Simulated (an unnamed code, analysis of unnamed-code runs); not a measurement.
# A hop of F in SrClF (P4/nmm), charge +1

Aim: the barrier of one jump in SrClF (P4/nmm) at charge +1: V_F hop (2.9 Å). The model is a cell of 48 host atoms with 1 F taken out; F is the atom that moves.

Method: plane-wave PAW DFT, PBEsol; nudged elastic band between two relaxed defect structures at fixed charge in a uniform background, in the unnamed code.

This is a report of a sequence of runs, with most program output left out.

**1. The structure**

The cell holds 47 atoms: 16 Sr, 16 Cl and 15 F. Cell: a = 8.170 Å, b = 8.170 Å, c = 13.826 Å, α = 90.0°, β = 90.0°, γ = 90.0°. It derives from SrClF (space group P4/nmm). Nearest the centre at fractional (0.625, 0.375, 0.500): F35 at 1.44 Å, Sr44 at 2.01 Å, Sr25 at 2.01 Å, Cl39 at 2.86 Å, Cl34 at 2.86 Å, F11 at 3.23 Å, F24 at 3.23 Å, F47 at 3.23 Å. The cell carries charge +1.

The cell's shortest repeat is 8.2 Å.

**2. Relaxation of the start point, charge +1**

A barrier is counted from a minimum, so both ends are relaxed first. Small random displacements break the symmetry of the ideal sites, so that the defect can distort if it gains by it. The charge of +1 is set by the electron count, and a uniform background keeps the cell neutral.

File qp1.start/input.yaml:

```yaml
crystal:
  lattice:
    - [8.17044219, 0.0, 0.0]
    - [0.0, 8.17044219, 0.0]
    - [0.0, 0.0, 13.82639926]
  atoms:
    - { symbol: Sr, position: [0.0, 0.25, 0.39934214] }
    - { symbol: Sr, position: [0.25, 0.0, 0.10065786] }
    - { symbol: Cl, position: [0.25, 0.0, 0.32181136] }
    - { symbol: Cl, position: [0.0, 0.25, 0.17818864] }
    - { symbol: F, position: [0.25, 0.25, 0.0] }
    - { symbol: F, position: [0.0, 0.0, 0.0] }
    - { symbol: Sr, position: [0.0, 0.25, 0.89934214] }
    - { symbol: Sr, position: [0.25, 0.0, 0.60065786] }
[... 35 atom lines left out ...]
    - { symbol: Sr, position: [0.75, 0.5, 0.60065786] }
    - { symbol: Cl, position: [0.75, 0.5, 0.82181136] }
    - { symbol: Cl, position: [0.5, 0.75, 0.67818864] }
    - { symbol: F, position: [0.75, 0.75, 0.5] }
total_charge: 1
basis:
  ecutwfc: 420
  xc_grid: 2
hamiltonian:
  xc: pbesol
kpoints:
  mp_grid: { grid: [1, 1, 1] }
scf:
  occupations: { method: fixed }
  max_iter: 100
output:
  forces: true
relax:
  f_tol: 0.02
  max_steps: 70
  random_displacement: { amplitude: 0.03, seed: 9550 }
```

On the command line:

```
$ dft run input.yaml --threads 4 --pin off --max-ram 7536MiB --backend cpu --events-out ev --progress --plain --runs-dir out
```

Run time: 9 s. Hardware: 4 threads of Intel Xeon 6975P-C (Granite Rapids), shared host; peak memory 0.96 GiB.

Relaxation path:

```tsv
step	energy less that of the first step (eV)	largest force component (eV/Å)
1	0.0000	1.1334
2	-0.8150	0.2968
3	-0.9237	0.0677
4	-0.9335	0.0111
```

The atoms that moved most (Å, from the sites as typed, ahead of the random displacement, the mean shift of all atoms taken out):

```tsv
atom	dx	dy	dz	length
Sr37	0.000	0.122	-0.136	0.182
Sr44	0.121	0.000	0.136	0.182
Sr25	0.000	-0.121	-0.136	0.182
Sr20	-0.121	0.000	0.136	0.182
Cl46	0.000	-0.137	-0.099	0.169
Cl15	0.137	0.000	0.098	0.169
Cl34	0.000	0.137	-0.098	0.168
Cl39	-0.137	0.000	0.098	0.168
```

Neighbours of F35 at the end:

```tsv
atom	distance (Å)
Sr25	2.498
Sr44	2.499
Sr1	2.523
Sr32	2.524
F24	2.891
F36	2.891
F12	2.995
Cl34	3.077
Cl39	3.077
```

Numbers from this step:

```
free energy                                                                                       : -84972.6833 eV
largest move from the ideal geometry of this structure, a common shift of the far atoms taken out : 0.1856 Å
```

The relaxation gained 0.934 eV and ended with a largest force component of 0.011 eV/Å.

**3. Relaxation of the end point, charge +1**

The end point is relaxed in the same cell and settings, so that the two energies compare.

File qp1.end/input.yaml:

```yaml
crystal:
  lattice:
    - [8.17044219, 0.0, 0.0]
    - [0.0, 8.17044219, 0.0]
    - [0.0, 0.0, 13.82639926]
  atoms:
    - { symbol: Sr, position: [0.0, 0.25, 0.39934214] }
    - { symbol: Sr, position: [0.25, 0.0, 0.10065786] }
[... 8 atom lines left out ...]
    - { symbol: F, position: [0.25, 0.25, 0.5] }
[... 8 atom lines left out ...]
    - { symbol: Sr, position: [0.25, 0.5, 0.60065786] }
[... 3 atom lines left out ...]
    - { symbol: F, position: [0.0, 0.5, 0.5] }
    - { symbol: Sr, position: [0.5, 0.25, 0.39934214] }
[... 8 atom lines left out ...]
    - { symbol: Cl, position: [0.5, 0.25, 0.67818864] }
    - { symbol: F, position: [0.5, 0.5, 0.5] }
    - { symbol: F, position: [0.5, 0.0, 0.5] }
    - { symbol: Sr, position: [0.5, 0.75, 0.39934214] }
[... 1 atom line left out ...]
    - { symbol: Cl, position: [0.75, 0.5, 0.32181136] }
[... 4 atom lines left out ...]
    - { symbol: Sr, position: [0.75, 0.5, 0.60065786] }
[... 2 atom lines left out ...]
    - { symbol: F, position: [0.75, 0.75, 0.5] }
total_charge: 1
basis:
  ecutwfc: 420
  xc_grid: 2
hamiltonian:
  xc: pbesol
kpoints:
  mp_grid: { grid: [1, 1, 1] }
scf:
  occupations: { method: fixed }
  max_iter: 100
output:
  forces: true
relax:
  f_tol: 0.02
  max_steps: 70
  random_displacement: { amplitude: 0.03, seed: 9550 }
```

The job ended after 11 s (4 threads; peak memory 0.96 GiB; 35 s of CPU time).

The steps of the relaxation:

```tsv
step	energy less that of the first step (eV)	largest force component (eV/Å)
1	0.0000	1.1603
2	-0.8094	0.3374
3	-0.9117	0.1196
4	-0.9220	0.0095
5	-0.9220	0.0095
```

The atoms that moved most (Å, from the sites as typed, ahead of the random displacement, the mean shift of all atoms taken out):

```tsv
atom	dx	dy	dz	length
Sr32	0.000	-0.121	0.137	0.183
Sr1	0.121	0.000	-0.137	0.183
Sr44	0.000	0.121	0.136	0.183
Sr25	-0.121	0.001	-0.135	0.181
Cl10	-0.138	0.000	-0.103	0.172
Cl34	0.138	0.000	-0.102	0.172
Cl27	0.000	0.138	0.101	0.171
Cl39	-0.001	-0.137	0.101	0.170
```

Neighbours of F35 at the end:

```tsv
atom	distance (Å)
Sr25	2.500
Sr44	2.501
Sr20	2.521
Sr37	2.521
F47	2.890
F11	2.890
F23	2.991
Cl34	3.076
Cl39	3.077
```

Read from the output:

- free energy: -84972.6831 eV
- largest move from the ideal geometry of this structure, a common shift of the far atoms taken out: 0.1857 Å

The relaxation gained 0.922 eV and ended with a largest force component of 0.0095 eV/Å. The end lies within 1 meV of the start.

**4. Nudged elastic band, charge +1**

5 movable images are laid between the ends on a pair-potential path, which keeps atoms from colliding in the first guess. Each image feels the true force across the path and a spring force along it. The highest image is set to climb to the top of the path.

This step: plane-wave PAW DFT, PBEsol; nudged elastic band between two relaxed defect structures at fixed charge in a uniform background.

File qp1.neb/input.yaml:

```yaml
crystal:
  lattice:
    - [8.17044219, 0.0, 0.0]
    - [0.0, 8.17044219, 0.0]
    - [0.0, 0.0, 13.82639926]
  atoms:
    - { symbol: Sr, position: [-0.00041988, 0.25311661, 0.40057558] }
    - { symbol: Sr, position: [0.24942766, 0.00050273, 0.09947602] }
    - { symbol: Cl, position: [0.2461038, 0.00054532, 0.32267148] }
    - { symbol: Cl, position: [-0.00040726, 0.25581313, 0.18179793] }
    - { symbol: F, position: [0.24909822, 0.24997595, -0.00020881] }
    - { symbol: F, position: [-0.00034152, 0.00049726, -0.0002358] }
    - { symbol: Sr, position: [-0.00034227, 0.250373, 0.90013084] }
    - { symbol: Sr, position: [0.25214933, 0.00055225, 0.59890785] }
    - { symbol: Cl, position: [0.25497905, 0.00049769, 0.81772676] }
    - { symbol: Cl, position: [-0.00040953, 0.24713631, 0.67688458] }
    - { symbol: F, position: [0.25882884, 0.25982444, 0.49974714] }
    - { symbol: F, position: [-0.00044863, 0.000566, 0.49975721] }
    - { symbol: Sr, position: [-0.00043062, 0.74796247, 0.40059507] }
    - { symbol: Sr, position: [0.2495596, 0.50050087, 0.10042372] }
    - { symbol: Cl, position: [0.26643611, 0.50052071, 0.3286495] }
    - { symbol: Cl, position: [-0.00033582, 0.74519316, 0.18180802] }
    - { symbol: F, position: [0.24911515, 0.75102376, -0.00020888] }
    - { symbol: F, position: [-0.00033735, 0.50053023, 0.00086308] }
    - { symbol: Sr, position: [-0.0003524, 0.7507001, 0.90010026] }
    - { symbol: Sr, position: [0.23476411, 0.50055098, 0.61024421] }
    - { symbol: Cl, position: [0.24598028, 0.50053145, 0.8232705] }
    - { symbol: Cl, position: [-0.00040807, 0.75397387, 0.67685316] }
    - { symbol: F, position: [0.2587909, 0.74132798, 0.49971681] }
    - { symbol: F, position: [-0.00038302, 0.50054381, 0.50140424] }
    - { symbol: Sr, position: [0.49959442, 0.23570763, 0.38927811] }
    - { symbol: Sr, position: [0.74983781, 0.00054316, 0.0994306] }
    - { symbol: Cl, position: [0.7530282, 0.0005412, 0.32263226] }
    - { symbol: Cl, position: [0.49964829, 0.24682027, 0.17627998] }
    - { symbol: F, position: [0.75016861, 0.25002608, -0.00022443] }
    - { symbol: F, position: [0.49962975, 0.00053761, -0.00127205] }
    - { symbol: Sr, position: [0.49961278, 0.25045473, 0.89917249] }
    - { symbol: Sr, position: [0.74699443, 0.00055536, 0.59892985] }
    - { symbol: Cl, position: [0.74428716, 0.00047781, 0.81776304] }
    - { symbol: Cl, position: [0.49963798, 0.26728361, 0.67085028] }
    - { symbol: F, position: [0.74037358, 0.25980178, 0.49973724] }
    - { symbol: F, position: [0.49958897, 0.00057931, 0.49806049] }
    - { symbol: Sr, position: [0.49959362, 0.76542166, 0.38927229] }
    - { symbol: Sr, position: [0.74972504, 0.50055067, 0.10040095] }
    - { symbol: Cl, position: [0.73280635, 0.50058353, 0.32863479] }
    - { symbol: Cl, position: [0.49960537, 0.75423934, 0.17628208] }
    - { symbol: F, position: [0.75019089, 0.75104472, -0.00019626] }
    - { symbol: F, position: [0.49961542, 0.50051495, -0.00018175] }
    - { symbol: Sr, position: [0.49962263, 0.75059484, 0.89921547] }
    - { symbol: Sr, position: [0.76447348, 0.50056435, 0.61026287] }
    - { symbol: Cl, position: [0.75325501, 0.50055886, 0.82328575] }
    - { symbol: Cl, position: [0.49957399, 0.73372405, 0.67082306] }
    - { symbol: F, position: [0.74036441, 0.74127376, 0.49975244] }
total_charge: 1
basis:
  ecutwfc: 420
  xc_grid: 2
hamiltonian:
  xc: pbesol
kpoints:
  mp_grid: { grid: [1, 1, 1] }
scf:
  occupations: { method: fixed }
  max_iter: 100
output:
  forces: true
neb:
  images: 5
  f_tol: 0.05
  climbing: true
  initial_path: idpp
  max_iterations: 45
  order_check: true
  final_atoms:
    - { symbol: Sr, position: [0.01402382, 0.25104674, 0.38924867] }
    - { symbol: Sr, position: [0.2492219, 0.00076685, 0.09942142] }
[... 8 atom lines left out ...]
    - { symbol: F, position: [0.24916769, 0.25104749, 0.49802904] }
[... 8 atom lines left out ...]
    - { symbol: Sr, position: [0.2491266, 0.49848577, 0.59893266] }
[... 3 atom lines left out ...]
    - { symbol: F, position: [-0.00978079, 0.49217563, 0.49974962] }
    - { symbol: Sr, position: [0.48437138, 0.25107001, 0.3893669] }
[... 6 atom lines left out ...]
    - { symbol: Sr, position: [0.74923079, -0.01382706, 0.61036123] }
[... 1 atom line left out ...]
    - { symbol: Cl, position: [0.51612097, 0.25100967, 0.6706187] }
    - { symbol: F, position: [0.50801558, 0.49217847, 0.49981888] }
    - { symbol: F, position: [0.50812913, 0.00989707, 0.49980113] }
[... 2 atom lines left out ...]
    - { symbol: Cl, position: [0.74910392, 0.48418039, 0.32890519] }
[... 4 atom lines left out ...]
    - { symbol: Sr, position: [0.74916335, 0.5158627, 0.61031093] }
[... 2 atom lines left out ...]
    - { symbol: F, position: [0.74913734, 0.7510308, 0.50157483] }
```

Elapsed: 2.3 min, on 4 threads; peak memory 3.2 GiB.

Images along the path:

```tsv
image	path (Å)	energy (eV)	F35: x, y, z (Å)
0	0.000	0.0000	6.049, 2.123, 6.910
1	0.491	0.1479	5.759, 2.402, 6.922
2	0.982	0.4455	5.430, 2.725, 6.927
3	1.473	0.5832	5.094, 3.062, 6.927
4	1.967	0.4442	4.755, 3.400, 6.927
5	2.461	0.1448	4.430, 3.731, 6.922
6	2.955	0.0001	4.151, 4.021, 6.911
```

Numbers from this step:

* free energy: -84972.1001 eV
* barrier forward: 0.5832 eV
* barrier backward: 0.5830 eV
* end less start: 1.42e-4 eV
* hop length: 2.685 Å

Track of the atom that was set to move:

```tsv
image	x (Å)	y (Å)	z (Å)	nearest neighbour	distance (Å)
0	6.049	2.123	6.91	Sr	2.498
1	5.759	2.402	6.922	Sr	2.391
2	5.43	2.725	6.927	Sr	2.303
3	5.094	3.062	6.927	Sr	2.275
4	4.755	3.4	6.927	Sr	2.303
5	4.43	3.731	6.922	Sr	2.393
6	4.151	4.021	6.911	Sr	2.5
```

The band met its tolerance of 0.05 eV/Å after 5 iterations, with image 3 on top (the start counts as 0). F35, which moves farthest between the ends, has 4 Sr at 2.50 to 2.52 Å nearest at the start and 2 Sr at 2.27 Å at the top.

**5. Single point at the start point, PBEsol, denser k-mesh**

Three single points on a mesh of more k-points (start, top, end) test the sampling. The start is shown; top and end are run alike.

This step: plane-wave PAW DFT, PBEsol; single point of a defect supercell on a structure of the PBEsol path.

File qp1.start.mesh/input.yaml:

```yaml
crystal:
  lattice:
    - [8.17044219, 0.0, 0.0]
    - [0.0, 8.17044219, 0.0]
    - [0.0, 0.0, 13.82639926]
  atoms:
    - { symbol: Sr, position: [-0.00041988, 0.25311661, 0.40057558] }
    - { symbol: Sr, position: [0.24942766, 0.00050273, 0.09947602] }
[... 8 atom lines left out ...]
    - { symbol: F, position: [0.25882884, 0.25982444, 0.49974714] }
[... 8 atom lines left out ...]
    - { symbol: Sr, position: [0.23476411, 0.50055098, 0.61024421] }
[... 3 atom lines left out ...]
    - { symbol: F, position: [-0.00038302, 0.50054381, 0.50140424] }
    - { symbol: Sr, position: [0.49959442, 0.23570763, 0.38927811] }
[... 6 atom lines left out ...]
    - { symbol: Sr, position: [0.74699443, 0.00055536, 0.59892985] }
[... 1 atom line left out ...]
    - { symbol: Cl, position: [0.49963798, 0.26728361, 0.67085028] }
    - { symbol: F, position: [0.74037358, 0.25980178, 0.49973724] }
    - { symbol: F, position: [0.49958897, 0.00057931, 0.49806049] }
[... 2 atom lines left out ...]
    - { symbol: Cl, position: [0.73280635, 0.50058353, 0.32863479] }
[... 4 atom lines left out ...]
    - { symbol: Sr, position: [0.76447348, 0.50056435, 0.61026287] }
[... 2 atom lines left out ...]
    - { symbol: F, position: [0.74036441, 0.74127376, 0.49975244] }
total_charge: 1
basis:
  ecutwfc: 420
  xc_grid: 2
hamiltonian:
  xc: pbesol
kpoints:
  mp_grid: { grid: [2, 2, 2], shift: [0.5, 0.5, 0.5] }
scf:
  occupations: { method: fixed }
  max_iter: 100
output:
  forces: true
  eigenvalues: true
checkpoint:
  write: "../qp1.start.mesh.run"
  compress: false
  write_wavefunctions: false
  write_every: 100000
```

Wall time 20 s (4 threads); peak memory 3.7 GiB.

Read from the output:

* free energy: -84973.3284 eV

**6. Barrier from single points, PBEsol, denser k-mesh**

Analysis of the runs above: barrier from PBEsol single points on the PBEsol path.

It gives:

```
barrier forward  : 0.5879 eV
barrier backward : 0.5877 eV
end less start   : 1.44e-4 eV
```

This gives 0.588 eV against the band's 0.583 eV (backward 0.588 against 0.583 eV), so the sampling was enough for this path.

**7. Single point at the start point, HSE06**

A whole band with exact exchange would cost too much, so three single points on the path found stand in. The start is shown; top and end are run alike.

This step: plane-wave PAW DFT, HSE06; single point of a defect supercell on a structure of the PBEsol path.

qp1.start.hse06/input.yaml, as its differences from qp1.start.mesh/input.yaml of step 5:

```diff
@@ -32,5 +32,5 @@
 hamiltonian:
-  xc: pbesol
+  xc: hse06
 kpoints:
-  mp_grid: { grid: [2, 2, 2], shift: [0.5, 0.5, 0.5] }
+  mp_grid: { grid: [1, 1, 1] }
 scf:
@@ -42,3 +42,3 @@
 checkpoint:
-  write: "../qp1.start.mesh.run"
+  write: "../qp1.start.hse06.run"
   compress: false
```

It took 51 s on 4 threads; peak memory 2 GiB; 2.7 min of CPU time.

This step gave:

```
free energy : -86273.8819 eV
```

**8. Barrier from single points, HSE06**

Analysis of the runs above: barrier from HSE06 single points on the PBEsol path.

It gives:

```yaml
barrier_forward: 0.6226 eV
barrier_backward: 0.6222 eV
end_less_start: 4.28e-4 eV
```

This gives 0.623 eV against the band's 0.583 eV.

(Continued in part 2 of 2.)

[Logs are printed without paths, hosts, clocks, repeated set-up lines and the standing remarks that a program may print on its own settings, such as how far it seeks lower states.]

[Hosts, paths, dates, database ids (printed as entryN), source tags and the programs' standing remarks are cut or masked in the printed files.]
